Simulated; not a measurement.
# Charge state +1 of Ag_Si in SiC (P6_3mc)

One charge state (+1) of a substitutional impurity in SiC (P6_3mc), run in a cell of 108 host atoms with 1 Si taken out and 1 Ag put in.

Calculated with an electronic-structure code; plane-wave PAW DFT, r2SCAN; relaxation and single points of a defect supercell at fixed charge in a uniform background.

**1. The starting structure**

The cell holds 108 atoms: 53 Si, 54 C and 1 Ag. Its edges and angles: a = 9.236 Å, b = 9.236 Å, c = 15.108 Å, α = 90.0°, β = 90.0°, γ = 120.0°. It derives from SiC (space group P6_3mc). Nearest the centre at fractional (0.667, 0.667, 0.500): Ag101 at 0.00 Å, C71 at 1.89 Å, C107 at 1.89 Å, C59 at 1.89 Å, C104 at 1.89 Å, Si77 at 3.08 Å, Si53 at 3.08 Å, Si5 at 3.08 Å. The cell carries charge +1.

Screening for the image-charge correction: ε∞ = (7.09, 7.09, 7.35), ε0 = (10.43, 10.43, 10.95), computed on the host (DFPT, PBEsol, on the r2SCAN cell), and a cell off the functional's own equilibrium shifts the ionic part.

The cell's shortest repeat is 9.2 Å.

**2. Relaxation, r2SCAN**

Random displacements of about 0.05 Å break the site symmetry at the start, so that the relaxation can reach a distorted minimum if there is one. Forces are taken at one point at (¼, ¼, ¼). The cell holds 1 electron fewer than the neutral one, with a uniform background that keeps it neutral on the whole.

File qp1.relax/input.yaml:

```yaml
crystal:
  lattice:
    - [9.23599493, 0.0, 0.0]
    - [-4.61799746, 7.99860624, 0.0]
    - [0.0, 0.0, 15.1078644]
  atoms:
    - { symbol: Si, position: [0.11111111, 0.22222222, 0.8329854] }
    - { symbol: Si, position: [0.22222222, 0.11111111, 0.3329854] }
[... 2 atom lines left out ...]
    - { symbol: Si, position: [0.0, 0.0, 0.49972248] }
[... 2 atom lines left out ...]
    - { symbol: C, position: [0.0, 0.0, 0.37436694] }
[... 2 atom lines left out ...]
    - { symbol: C, position: [0.22222222, 0.11111111, 0.54152848] }
[... 2 atom lines left out ...]
    - { symbol: Si, position: [0.22222222, 0.44444444, 0.3329854] }
    - { symbol: Si, position: [0.22222222, 0.44444444, 0.66650102] }
[... 7 atom lines left out ...]
    - { symbol: C, position: [0.22222222, 0.44444444, 0.54152848] }
[... 5 atom lines left out ...]
    - { symbol: Si, position: [0.0, 0.66666667, 0.49972248] }
[... 2 atom lines left out ...]
    - { symbol: C, position: [0.0, 0.66666667, 0.37436694] }
    - { symbol: C, position: [0.11111111, 0.88888889, 0.70799668] }
[... 1 atom line left out ...]
    - { symbol: C, position: [0.22222222, 0.77777778, 0.54152848] }
[... 5 atom lines left out ...]
    - { symbol: Si, position: [0.33333333, 0.0, 0.49972248] }
[... 3 atom lines left out ...]
    - { symbol: C, position: [0.44444444, 0.22222222, 0.70799668] }
[... 1 atom line left out ...]
    - { symbol: C, position: [0.55555556, 0.11111111, 0.54152848] }
[... 2 atom lines left out ...]
    - { symbol: Si, position: [0.55555556, 0.44444444, 0.3329854] }
    - { symbol: Si, position: [0.55555556, 0.44444444, 0.66650102] }
[... 1 atom line left out ...]
    - { symbol: Si, position: [0.33333333, 0.33333333, 0.49972248] }
[... 2 atom lines left out ...]
    - { symbol: C, position: [0.33333333, 0.33333333, 0.37436694] }
    - { symbol: C, position: [0.44444444, 0.55555556, 0.70799668] }
    - { symbol: C, position: [0.55555556, 0.44444444, 0.20799668] }
    - { symbol: C, position: [0.55555556, 0.44444444, 0.54152848] }
[... 2 atom lines left out ...]
    - { symbol: Si, position: [0.55555556, 0.77777778, 0.3329854] }
    - { symbol: Si, position: [0.55555556, 0.77777778, 0.66650102] }
[... 1 atom line left out ...]
    - { symbol: Si, position: [0.33333333, 0.66666667, 0.49972248] }
[... 2 atom lines left out ...]
    - { symbol: C, position: [0.33333333, 0.66666667, 0.37436694] }
    - { symbol: C, position: [0.44444444, 0.88888889, 0.70799668] }
    - { symbol: C, position: [0.55555556, 0.77777778, 0.20799668] }
    - { symbol: C, position: [0.55555556, 0.77777778, 0.54152848] }
[... 2 atom lines left out ...]
    - { symbol: Si, position: [0.88888889, 0.11111111, 0.3329854] }
    - { symbol: Si, position: [0.88888889, 0.11111111, 0.66650102] }
[... 1 atom line left out ...]
    - { symbol: Si, position: [0.66666667, 0.0, 0.49972248] }
[... 2 atom lines left out ...]
    - { symbol: C, position: [0.66666667, 0.0, 0.37436694] }
[... 2 atom lines left out ...]
    - { symbol: C, position: [0.88888889, 0.11111111, 0.54152848] }
[... 2 atom lines left out ...]
    - { symbol: Si, position: [0.88888889, 0.44444444, 0.3329854] }
    - { symbol: Si, position: [0.88888889, 0.44444444, 0.66650102] }
[... 1 atom line left out ...]
    - { symbol: Si, position: [0.66666667, 0.33333333, 0.49972248] }
[... 2 atom lines left out ...]
    - { symbol: C, position: [0.66666667, 0.33333333, 0.37436694] }
    - { symbol: C, position: [0.77777778, 0.55555556, 0.70799668] }
[... 1 atom line left out ...]
    - { symbol: C, position: [0.88888889, 0.44444444, 0.54152848] }
[... 2 atom lines left out ...]
    - { symbol: Si, position: [0.88888889, 0.77777778, 0.3329854] }
    - { symbol: Si, position: [0.88888889, 0.77777778, 0.66650102] }
[... 1 atom line left out ...]
    - { symbol: Ag, position: [0.66666667, 0.66666667, 0.49972248] }
[... 2 atom lines left out ...]
    - { symbol: C, position: [0.66666667, 0.66666667, 0.37436694] }
    - { symbol: C, position: [0.77777778, 0.88888889, 0.70799668] }
    - { symbol: C, position: [0.88888889, 0.77777778, 0.20799668] }
    - { symbol: C, position: [0.88888889, 0.77777778, 0.54152848] }
    - { symbol: C, position: [0.77777778, 0.88888889, 0.04152848] }
  host:
    repeats: [3, 3, 1]
    atoms:
      - { symbol: Si, position: [0.33333333, 0.66666667, 0.8329854] }
      - { symbol: Si, position: [0.66666667, 0.33333333, 0.3329854] }
      # ... 10 more atoms of the perfect host
total_charge: 1
basis:
  ecutwfc: 500
  xc_grid: 2
hamiltonian:
  xc: r2scan
  pseudopotentials: { kind: paw, paw: { folder: soft_1 } }
kpoints:
  mp_grid: { grid: [1, 1, 1], shift: [0.25, 0.25, 0.25] }
scf:
  occupations: { method: fixed }
  max_iter: 80
output:
  forces: true
  charged_corrections:
    epsilon: [7.09, 7.09, 7.35]
    static_epsilon: [10.43, 10.43, 10.95]
    defect_position: [0.666667, 0.666667, 0.499722]
relax:
  f_tol: 0.02
  max_steps: 80
  random_displacement: { amplitude: 0.05, seed: 9254 }
checkpoint:
  write: "../qp1.relax.run"
  compress: false
  write_wavefunctions: true
  write_every: 100000
```

The run is started by

```sh
$ dft run input.yaml --threads 8 --pin off --max-ram 15073MiB --backend cpu --events-out ev --progress --plain --runs-dir out
```

Numbers of over 12 decimals in the logs are rounded to 6 here.

What it wrote:

```text
[... repeated set-up lines and file paths are left out, and long positions are rounded to six places ...]
Engine: dft, aarch64-unknown-linux-gnu
Pseudopotentials: kind: paw
Pseudopotential: Si, paw, valence charge 4, recommended cutoff 500 eV (meta_gga), soft_1/Si.paw
Pseudopotential: C, paw, valence charge 4, recommended cutoff 500 eV (meta_gga), soft_1/C.paw
Pseudopotential: Ag, paw, valence charge 19, recommended cutoff 500 eV (meta_gga), soft_1/Ag.paw
Functional definition: r2SCAN
  parameter k0 = 0.174
  parameter k1 = 0.065
  parameter a1 = 4.9479
  exchange = r2scan_x(k0 = k0, k1 = k1, a1 = a1)
  correlation = r2scan_c
Crystal: 108 atoms, lattice volume = 1116.095 Å³
Basis set: ecut = 500 eV, 28399 PW (Γ), exchange–correlation on 144×144×240 points (8 copies of the dense FFT grid, shifted against one another)
Bands: 331, of which v1, the nominal top of the filled ones, is band 223 counted from 1 (222 counted from 0)
Symmetry: 1 space group operations
k-points: 1
Non-local potential: Si, projectors of the file, l = 0: 2, l = 1: 2, l = 2: 1
Non-local potential: C, projectors of the file, l = 0: 2, l = 1: 2, l = 2: 1
Non-local potential: Ag, projectors of the file, l = 0: 3, l = 1: 2, l = 2: 2, l = 3: 1
PAW form: soft (Blöchl's): semilocal exchange-correlation on the pseudo side does not see the compensation charge
PAW frozen core: Si, regenerated for the run's functional (the file was generated under x = pbe(κ = 0.804, μ = 0.219515), c = pbe(β = 0.066725))
PAW frozen core: C, regenerated for the run's functional (the file was generated under x = pbe(κ = 0.804, μ = 0.219515), c = pbe(β = 0.066725))
PAW frozen core: Ag, regenerated for the run's functional (the file was generated under x = pbe(κ = 0.804, μ = 0.219515), c = pbe(β = 0.066725))
PAW one-centre angular grid: Si, 302 points (default); XC on 160 Gauss nodes
PAW one-centre angular grid: C, 302 points (default); XC on 219 of its mesh's 2255 points in the sphere
PAW one-centre angular grid: Ag, 590 points (default); XC on 160 Gauss nodes
Initial density: superposition of atomic densities (chi_scale 0.1, normalization cell, long waves kept (reshape's long-wave potential 0.15 eV rms))
Initial wavefunctions: pseudopotential atomic-orbital guess
Functional: x = r2scan, c = r2scan; τ floored in thin density (d = 2e-4 eV/Å³)
SCF iter   1: F=—  HF=-55158.128696 eV  |F-HF|=—  |Δ(HF+E_count)|=         —  Δρ=1.35e-1  dr2=2.52e2  dr2_τ=2.78e1  ethr=3.10e-3  ⟨swp⟩=4.0  Hψ=1122  notcnv=0  defer=106
preconditioner: auto → Resta (q_TF=auto, 2.342 Å⁻¹)  ε∞=3.9  [insulator: Δε(μ)=0.241 eV  Ē_g=13.568 eV  n_scr=244 (ndim 8)  ℏωp=23.3 eV  f_vac=0.000  ε∞_Penn≈3.9]
SCF iter   2: F=—  HF=-55097.009778 eV  |F-HF|=—  |Δ(HF+E_count)|=    6.11e1  Δρ=5.12e-2  dr2=2.82e1  dr2_τ=3.25e0  ethr=3.10e-3  ⟨swp⟩=3.0  Hψ=689  notcnv=0  defer=106
SCF iter   3: F=—  HF=-55098.452041 eV  |F-HF|=—  |Δ(HF+E_count)|=    1.44e0  Δρ=2.70e-2  dr2=8.33e0  dr2_τ=4.23e-1  ethr=3.10e-3  ⟨swp⟩=4.0  Hψ=568  notcnv=0  defer=106
SCF iter   4: F=—  HF=-55098.145362 eV  |F-HF|=—  |Δ(HF+E_count)|=   3.07e-1  Δρ=1.20e-2  dr2=1.25e0  dr2_τ=5.78e-2  ethr=1.87e-3  ⟨swp⟩=3.0  Hψ=566  notcnv=0  defer=106
SCF iter   5: F=—  HF=-55098.244748 eV  |F-HF|=—  |Δ(HF+E_count)|=   9.94e-2  Δρ=2.14e-3  dr2=5.55e-2  dr2_τ=2.45e-3  ethr=2.81e-4  ⟨swp⟩=4.0  Hψ=566  notcnv=0  defer=106
SCF iter   6: F=—  HF=-55098.255716 eV  |F-HF|=—  |Δ(HF+E_count)|=   1.10e-2  Δρ=1.65e-3  dr2=6.01e-2  dr2_τ=3.15e-3  ethr=1.24e-5  ⟨swp⟩=3.0  Hψ=456  notcnv=0  defer=106
SCF iter   7: F=—  HF=-55098.250877 eV  |F-HF|=—  |Δ(HF+E_count)|=   4.84e-3  Δρ=3.80e-4  dr2=2.59e-3  dr2_τ=1.97e-4  ethr=1.24e-5  ⟨swp⟩=3.0  Hψ=255  notcnv=0  defer=106
SCF iter   8: F=—  HF=-55098.250416 eV  |F-HF|=—  |Δ(HF+E_count)|=   4.61e-4  Δρ=1.70e-4  dr2=5.09e-4  dr2_τ=3.88e-5  ethr=5.81e-7  ⟨swp⟩=2.0  Hψ=490  notcnv=0  defer=106
SCF iter   9: F=—  HF=-55098.250403 eV  |F-HF|=—  |Δ(HF+E_count)|=   1.35e-5  Δρ=5.15e-5  dr2=3.47e-5  dr2_τ=2.97e-6  ethr=1.14e-7  ⟨swp⟩=2.0  Hψ=427  notcnv=0  defer=106
SCF iter  10: F=-55098.250408 eV  HF=-55098.250408 eV  |F-HF|=5.85e-7  |Δ(HF+E_count)|=   5.57e-6  Δρ=1.86e-5  dr2=4.38e-6  dr2_τ=3.90e-7  ethr=2.24e-9  ⟨swp⟩=5.0  Hψ=988  notcnv=0
SCF 1 converged in 10 iterations: F = -55098.250408 eV  dr2 = 4.38e-6
  greatest PAW one-centre occupation: 1.005 electrons in one spin orbital (limit 2), on the Ag atom at site 100 (counted from 0), in its partial waves of l = 0
relax step   1: F+E_penalty+E_count = -55098.25040765 eV  Δ(F+E_penalty+E_count) = +0.000e0 eV  max|allowed force component| = 4.891e0 eV/Å  Δτ_max = 0.0000 Å  (10 SCF iters, dr2 threshold 1.00e-5 eV, accepted)
[... the SCF cycles and remarks between the steps are left out from here to the last step ...]
relax step   2: F+E_penalty+E_count = -55102.48932141 eV  Δ(F+E_penalty+E_count) = -4.239e0 eV  max|allowed force component| = 2.079e0 eV/Å  Δτ_max = 0.1395 Å  (7 SCF iters, dr2 threshold 1.00e-4 eV, accepted)
relax step   3: F+E_penalty+E_count = -55103.16203779 eV  Δ(F+E_penalty+E_count) = -6.727e-1 eV  max|allowed force component| = 2.020e0 eV/Å  Δτ_max = 0.2000 Å  (7 SCF iters, dr2 threshold 1.00e-4 eV, accepted)
relax step   4: F+E_penalty+E_count = -55103.75492126 eV  Δ(F+E_penalty+E_count) = -5.929e-1 eV  max|allowed force component| = 2.668e-1 eV/Å  Δτ_max = 0.1571 Å  (7 SCF iters, dr2 threshold 1.00e-4 eV, accepted)
relax step   5: F+E_penalty+E_count = -55103.77961131 eV  Δ(F+E_penalty+E_count) = -2.469e-2 eV  max|allowed force component| = 1.166e-1 eV/Å  Δτ_max = 0.0224 Å  (7 SCF iters, dr2 threshold 4.45e-6 eV, accepted)
relax step   6: F+E_penalty+E_count = -55103.77298166 eV  Δ(F+E_penalty+E_count) = +6.630e-3 eV  max|allowed force component| = 2.285e-1 eV/Å  Δτ_max = 0.0260 Å  (7 SCF iters, dr2 threshold 8.49e-7 eV, rejected (line search))
relax step   7: F+E_penalty+E_count = -55103.78358151 eV  Δ(F+E_penalty+E_count) = -3.970e-3 eV  max|allowed force component| = 2.548e-2 eV/Å  Δτ_max = 0.0127 Å  (8 SCF iters, accepted)
SCF iter   1: F=—  HF=-55103.784069 eV  |F-HF|=—  |Δ(HF+E_count)|=         —  Δρ=2.89e-4  dr2=9.26e-4  dr2_τ=1.33e-3  ethr=3.41e-6  ⟨swp⟩=5.0  Hψ=536  notcnv=0  defer=106
SCF iter   2: F=—  HF=-55103.784346 eV  |F-HF|=—  |Δ(HF+E_count)|=   2.77e-4  Δρ=1.60e-4  dr2=2.50e-4  dr2_τ=6.96e-6  ethr=2.08e-7  ⟨swp⟩=2.0  Hψ=562  notcnv=0  defer=106
SCF iter   3: F=—  HF=-55103.784345 eV  |F-HF|=—  |Δ(HF+E_count)|=   9.92e-7  Δρ=9.16e-5  dr2=1.91e-4  dr2_τ=1.08e-5  ethr=5.60e-8  ⟨swp⟩=2.0  Hψ=409  notcnv=0  defer=105
SCF iter   4: F=—  HF=-55103.784280 eV  |F-HF|=—  |Δ(HF+E_count)|=   6.50e-5  Δρ=2.39e-5  dr2=8.80e-6  dr2_τ=6.19e-7  ethr=4.29e-8  ⟨swp⟩=2.0  Hψ=356  notcnv=0  defer=101
SCF iter   5: F=—  HF=-55103.783839 eV  |F-HF|=—  |Δ(HF+E_count)|=   4.41e-4  Δρ=1.02e-5  dr2=1.10e-6  dr2_τ=7.05e-8  ethr=1.97e-9  ⟨swp⟩=2.0  Hψ=434  notcnv=0  defer=101
SCF iter   6: F=—  HF=-55103.783839 eV  |F-HF|=—  |Δ(HF+E_count)|=   1.49e-7  Δρ=4.91e-6  dr2=3.17e-7  dr2_τ=2.17e-8  ethr=2.47e-10  ⟨swp⟩=2.0  Hψ=453  notcnv=0  defer=101
SCF iter   7: F=-55103.783839 eV  HF=-55103.783839 eV  |F-HF|=2.42e-8  |Δ(HF+E_count)|=   2.74e-8  Δρ=1.77e-6  dr2=4.69e-8  dr2_τ=3.57e-9  ethr=2.24e-11  ⟨swp⟩=4.0  Hψ=911  notcnv=0
SCF 8 converged in 7 iterations: F = -55103.783839 eV  dr2 = 4.69e-8
relax step   8: F+E_penalty+E_count = -55103.78383936 eV  Δ(F+E_penalty+E_count) = -2.579e-4 eV  max|allowed force component| = 1.299e-2 eV/Å  Δτ_max = 0.0041 Å  (7 SCF iters, accepted)
NSCF: frozen V_eff on 1 k-points
the band table was solved once a step of the walk had ended and its energy, with any forces and stress, was formed, with the checks that follow a solve (1723 applications of the Hamiltonian). They found nothing against the state; [...]
iter 1 solved again at ethr=1.05e-11 eV; its pass at ethr=3.10e-3 eV (dr2=4.67e-8 eV) is discarded
SCF iter   1: F=—  HF=-55103.783839 eV  |F-HF|=—  |Δ(HF+E_count)|=         —  Δρ=1.77e-6  dr2=4.70e-8  dr2_τ=3.57e-9  ethr=1.05e-11  ⟨swp⟩=1.0  Hψ=920  notcnv=0
SCF iter   2: F=-55103.783839 eV  HF=-55103.783839 eV  |F-HF|=4.79e-9  |Δ(HF+E_count)|=   1.74e-9  Δρ=9.84e-7  dr2=1.37e-8  dr2_τ=1.50e-9  ethr=1.05e-11  ⟨swp⟩=4.0  Hψ=907  notcnv=0
SCF 9 converged in 2 iterations: F = -55103.783839 eV  dr2 = 1.37e-8
NSCF: frozen V_eff on 1 k-points
the band table was solved once a step of the walk had ended and its energy, with any forces and stress, was formed, with the checks that follow a solve (1070 applications of the Hamiltonian). They found nothing against the state; [...]
SCF converged after 2 iterations
Free energy (F): -55103.783839 eV
Harris-Foulkes:  -55103.783839 eV  (|F-HF|=4.79e-9)
Internal energy: -55103.783839 eV  (E = F + TS)
E sigma→0 (E₀):  -55103.783839 eV
Fermi energy:    9.627261 eV
--- Per-component energies (eV) ---
  E_band       = 992.942877
  E_kinetic    = 7618.889717
  E_local      = -9305.097747  (includes V_loc(G=0)·N_el)
  E_nonlocal   = 2392.570281
  E_hartree    = 3757.592913
  E_xc         = -5565.822826
  E_vxc        = -6519.073782  (∫ρ·V_xc dr)
  E_paw        = -36930.620494  (= ΣΔE_a)
  E_vpaw       = -1019.109625  (= ΣTr[D̂ρ^β])
  E_aug_tail   = 0.000936  (compensation charges beyond the density's cutoff)
  E_vtau       = 309.574150  (kinetic-family band-sum trace: ∫τ·v_τ [+ j·A + Jᵃ·Aᵃ] dr)
  E_ewald      = -17065.398571
  E_core_change = -5.898050  (= ΣΔE_core)
  E_smearing   = -0.000000  (= −TS)
  E_closure    = 0.000000  (closes the sum)
  E_deformation_potential = 18.198470  (in the stress; not in F)
  Σ components = -55103.783839   (vs F -55103.783839, Δ=0.00e0)
--- Forces (eV/Å), atoms counted from 1 ---
  atom   1  Si     0.00125820     0.00062732    -0.00011344
  atom   2  Si     0.00048280     0.00102210    -0.00396304
  [... 2 atoms left out ...]
  atom   5  Si    -0.00018098     0.00820398    -0.00483822
  [... 23 atoms left out ...]
  atom  29  Si     0.01090640    -0.00151206     0.00148248
  [... 23 atoms left out ...]
  atom  53  Si    -0.00514006     0.00152040     0.00048150
  [... 5 atoms left out ...]
  atom  59  C     -0.00022874     0.00484271     0.01029640
  [... 5 atoms left out ...]
  atom  65  Si    -0.00190503     0.00233747     0.00335451
  [... 5 atoms left out ...]
  atom  71  C      0.00942353    -0.00371373    -0.00558801
  [... 5 atoms left out ...]
  atom  77  Si    -0.00381393    -0.00283584     0.00496527
  [... 23 atoms left out ...]
  atom 101  Ag    -0.00506363    -0.00182129     0.00725317
  [... 2 atoms left out ...]
  atom 104  C      0.00369058     0.01298317     0.00015364
  [... 2 atoms left out ...]
  atom 107  C     -0.00715548    -0.00413985    -0.00134192
  [... 1 atom left out ...]
  max |Σ_I F_I| component: 4.11e-2 eV/Å
--- Charged-cell corrections in eV (Makov–Payne, q = +1.000 e, ε = [10.430, 10.430, 10.950]) ---
  F (periodic)     = -55103.783839  (uncorrected; the corrections below are reported, never added to it)
  E_corr1          = +0.166523  (monopole, q²α_M/2ε̄L, of the cell on which ε is isotropic)
  F Makov-Payne    = -55103.617317  (F + E_corr1; no measured alignment; for a localised charge, not one spread in a band: unchecked)
  no potential alignment in this run, which stands beside a crystal: run the host's input off dft write-host-input, and read the two finished runs by dft place-levels (neither reads a slab, a wire or a sheet, whose cell leaves a vacuum)
--- Band table (eV) ---
  k-point 0: bands = ["-85.5385", "-48.2411", "-48.0713", "-48.0405", [... 323 left out ...] "18.2610", "18.3021", "18.3444", "18.3625"]
--- Relaxed structure (8 steps of the walk, 7 accepted, 0 SCFs on fresh bases) ---
  F+E_penalty+E_count = -55103.78383936 eV   max|allowed force component| = 1.299e-2 eV/Å
  atoms:
    - { symbol: Si, position: [0.111491, 0.222137, 0.833062] }
    - { symbol: Si, position: [0.221115, 0.110269, 0.331862] }
    [... 2 atoms left out ...]
    - { symbol: Si, position: [0.003437, 0.004910, 0.499345] }
    [... 23 atoms left out ...]
    - { symbol: Si, position: [0.000100, 0.667290, 0.498800] }
    [... 23 atoms left out ...]
    - { symbol: Si, position: [0.328375, 0.329627, 0.498590] }
    [... 5 atoms left out ...]
    - { symbol: C, position: [0.536756, 0.415469, 0.543915] }
    [... 5 atoms left out ...]
    - { symbol: Si, position: [0.329434, 0.664206, 0.498635] }
    [... 5 atoms left out ...]
    - { symbol: C, position: [0.542393, 0.793248, 0.547073] }
    [... 5 atoms left out ...]
    - { symbol: Si, position: [0.669687, 0.004939, 0.498705] }
    [... 23 atoms left out ...]
    - { symbol: Ag, position: [0.668600, 0.665769, 0.501460] }
    [... 2 atoms left out ...]
    - { symbol: C, position: [0.664758, 0.663256, 0.360989] }
    [... 2 atoms left out ...]
    - { symbol: C, position: [0.918035, 0.797893, 0.545902] }
    [... 1 atom left out ...]
```

Wall time 2.2 min (8 threads of Arm Neoverse V2, shared host); peak memory 3.2 GiB; 16 min of CPU time.

Relaxation path:

| step | energy less that of the first step (eV) | largest force component (eV/Å) |
| --- | --- | --- |
| 1 | 0.0000 | 4.8907 |
| 2 | -4.2389 | 2.0795 |
| 3 | -4.9116 | 2.0199 |
| 4 | -5.5045 | 0.2668 |
| 5 | -5.5292 | 0.1166 |
| 6 | -5.5226 | 0.2285 |
| 7 | -5.5332 | 0.0255 |
| 8 | -5.5334 | 0.0130 |

Relaxation step 6 was tried and not accepted.

The atoms that moved most (Å, from the sites as typed, ahead of the random displacement, the mean shift of all atoms taken out):

| atom | dx | dy | dz | length |
| --- | --- | --- | --- | --- |
| C107 | 0.179 | 0.160 | 0.068 | 0.249 |
| C71 | -0.191 | 0.123 | 0.085 | 0.243 |
| C59 | -0.038 | -0.232 | 0.038 | 0.238 |
| C104 | 0.000 | -0.028 | -0.201 | 0.203 |
| Si50 | -0.010 | -0.053 | -0.027 | 0.060 |
| Si63 | -0.006 | 0.014 | 0.055 | 0.057 |
| Si53 | -0.026 | -0.030 | -0.016 | 0.043 |
| Si77 | 0.007 | 0.039 | -0.014 | 0.042 |

The largest force component ends at 0.0130 eV/Å, within the tolerance of 0.02 eV/Å. The energy fell by 5.53 eV, counted from the randomly displaced start.

Neighbours of Ag101 at the end:

| atom | distance (Å) |
| --- | --- |
| C59 | 2.103 |
| C107 | 2.106 |
| C104 | 2.122 |
| C71 | 2.143 |
| Si29 | 3.055 |
| Si89 | 3.071 |
| Si51 | 3.075 |
| Si99 | 3.090 |
| Si5 | 3.113 |
| Si53 | 3.124 |
| Si65 | 3.126 |
| Si98 | 3.127 |
| Si63 | 3.127 |
| Si77 | 3.128 |
| Si62 | 3.150 |

(Part 1 of 2 ends here.)

[Logs are printed without paths, hosts, clocks, repeated set-up lines and the standing remarks that a program may print on its own settings, such as how far it seeks lower states.]

[Hosts, paths, dates, database ids (printed as entryN), source tags and the programs' standing remarks are cut or masked in the printed files.]

[A defect's name tells the site on which it was built; relaxed atoms can leave that site.]

[For some hosts the program warned that the k-mesh of the response run may be too coarse for force constants and the static dielectric constant; such warnings are not shown here.]
